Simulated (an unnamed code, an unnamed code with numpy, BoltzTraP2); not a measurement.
# SnS: Seebeck coefficient, 300 K against p-type doping, fitted and tested on a withheld row

System: SnS, 2 Sn and 2 S in the cell, space group Aem2. Cell as run: a = 10.957, b = 4.012, c = 4.012 Å, angles 89.9, 90.0, 90.0°, 4 atoms. From the study “SnS: band edges, effective masses and transport”.

Method: DFT LDA, scalar-relativistic, plane waves, PAW (unnamed code). Settings shared by all rows: cutoff 420 eV. At 300 K and 1e18 cm⁻³ the electrons give a Lorenz number of 2.69e-8 V²/K², against 1.86e-8 for one parabolic band: non-parabolic or further bands raise it, and so does an edge that the interpolation resolves poorly, so the value is rough. Semilocal functionals usually give gaps that are too small, and light masses that are too light along with them. Spin–orbit coupling is left out, which can shift and split bands of the heavier elements.

Boltzmann transport in rigid bands with a constant relaxation time, without phonon drag. Mean of the diagonal.

The table, with one value held back:

```
p-type doping (cm⁻³)  Seebeck coefficient, 300 K (μV/K)
            1.000e17                              668.4
            1.000e18                                  ?
            3.000e18                              375.3
            1.000e19                              271.5
            3.000e19                              177.8
            3.000e20                               47.2
            1.000e21                               30.4
```

What Seebeck coefficient, 300 K should the row at p-type doping = 1.000e18 cm⁻³ hold? Fit a suitable law to the other rows.

**Law.** For a non-degenerate semiconductor the Seebeck coefficient moves by (k/e) ln 10 = 198 μV/K for each decade of carriers, a straight line in log10 n. Only rows with |S| over 200 μV/K (a picked bound, near the onset of degeneracy) and past any maximum of |S| are used. In symbols, S = c0 + c1 log10 n, with Seebeck coefficient, 300 K in μV/K.

**Fit.** Least squares on 3 rows: the means are 18.159 for log10 n and 438.4 for the value; the sums about the means are Sxx = 2.15169 and Sxy = -426.999. So c1 = Sxy/Sxx = -198.448 and c0 = 438.4 − c1 × 18.159 = 4042.02.

```
p-type doping (cm⁻³)  log10 n  computed     fit  computed − fit
            1.000e17       17     668.4  668.40            0.00
            3.000e18   18.477     375.3  375.30            0.00
            1.000e19       19     271.5  271.51           -0.01
```

The slope is -198 μV/K a decade, 100 % of the non-degenerate 198.

**Prediction.** At p-type doping = 1.000e18 cm⁻³, log10 n = 18, so the law predicts 469.96 μV/K. The computed value is 470.0 μV/K, within one unit of its last digit of the prediction. The row lies between fitted rows, so this is an interpolation.

Measured cost of this study's runs, whether or not they are used above (unnamed code, LDA, SnS, 4 atoms, cutoff 420 eV), all on 2 threads of Intel Xeon 6975P-C (Granite Rapids), shared host:

| run | k-mesh | dense mesh | runs | wall time |
| --- | --- | --- | --- | --- |
| SCF | 2×4×4 | – | 1 | 1.4 s |
| cell relaxation | 4×8×8 | – | 2 | 54 to 65 s each |
| SCF, dense-mesh levels and bands, from a saved state | 4×8×8 | 6×14×14 | 1 | 29 s |
| SCF and states at listed k-points, from a saved state | 4×8×8 | – | 3 | 9.6 to 25 s each |

[Launcher and loader lines and one remark on files are left out of these logs.]

[Logs are printed without paths, hosts, clocks, repeated set-up lines and the standing remarks that a program may print on its own settings, such as how far it seeks lower states.]

[Hosts, paths, dates, database ids (printed as entryN), source tags and the programs' standing remarks are cut or masked in the printed files.]
